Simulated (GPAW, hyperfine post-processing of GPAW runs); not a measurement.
# MgNiF4: isotropic lines and sites in a paramagnetic 19F spectrum

Calculated values: DFT, revPBE+U, plane-wave PAW, GPAW setups, collinear spin, scalar-relativistic (GPAW), contact and point-dipole shifts scaled to 320 K with Θ = 0 K (a pure Curie law); spin-only moments, above the ordering temperature.

```xyz
12
Lattice="-2.5277 2.5277 5.0346 2.5277 -2.5277 5.0346 2.5277 2.5277 -5.0346" Properties=species:S:1:pos:R:3 pbc="T T T"
Ni    2.5277    0.0000    0.0000
Ni    0.0000    2.5277    0.0000
Mg    0.0000    0.0000    7.5519
Mg    0.0000    0.0000    2.5173
F     1.0283    1.4994    3.6917
F     1.0283    1.4994    6.3775
F     1.4994    1.0283    1.3429
F     1.0283    3.5560    1.3429
F     1.4994    1.0283   -1.3429
F     1.0283    3.5560   -1.3429
F     1.4994   -1.0283    3.6917
F     1.4994   -1.0283    6.3775
```

19F MAS at 9.4 T (376.7 MHz), 30 kHz, 320 K; contact and dipolar shift alone, no orbital or quadrupolar part; lines under 1.5 % of the strongest are left out. NMR lines, with heights relative to the strongest:

| position (ppm) | intensity |
| --- | --- |
| 5833.7 | 2.2 |
| 5913.4 | 6.2 |
| 5993.0 | 15 |
| 6072.6 | 32 |
| 6152.3 | 53 |
| 6231.9 | 65 |
| 6311.5 | 62 |
| 6391.2 | 56 |
| 6470.8 | 55 |
| 6550.4 | 77 |
| 6630.1 | 92 |
| 6709.7 | 100 |
| 6789.3 | 89 |
| 6869.0 | 77 |
| 6948.6 | 61 |
| 7028.2 | 51 |
| 7107.9 | 53 |
| 7187.5 | 51 |
| 7267.1 | 49 |
| 7346.8 | 47 |
| 7426.4 | 36 |
| 7506.0 | 38 |
| 7585.7 | 48 |
| 7665.3 | 49 |
| 7744.9 | 38 |
| 7824.6 | 23 |
| 7904.2 | 12 |
| 7983.8 | 5.3 |
| 8063.5 | 2.0 |

Q: Find the isotropic shifts among the lines and assign them to the F sites.

Sidebands are spaced by 80 ppm (the spinning rate over the resonance of 376.7 MHz). An isotropic line need not be the tallest: it is the area-weighted centre of its own family of sidebands, and the one that stays put when the rate is changed. Isotropic shifts: 6869 ppm for atom 5 and the 7 atoms equivalent to it (bonded to 2 Ni at 1.98 to 2.51 Å), reduced anisotropy 1039 ppm.

Cost of the run (GPAW, SCF, revPBE+U, spin-polarised, MgNiF4, 12 atoms, k-mesh 5×5×5, cutoff 500 eV): 4.5 min of wall time on 4 MPI ranks of Arm Neoverse V1, shared host.

[Logs are printed without paths, hosts, clocks, repeated set-up lines and the standing remarks that a program may print on its own settings, such as how far it seeks lower states.]

[Hosts, paths, dates, database ids (printed as entryN), source tags and the programs' standing remarks are cut or masked in the printed files.]
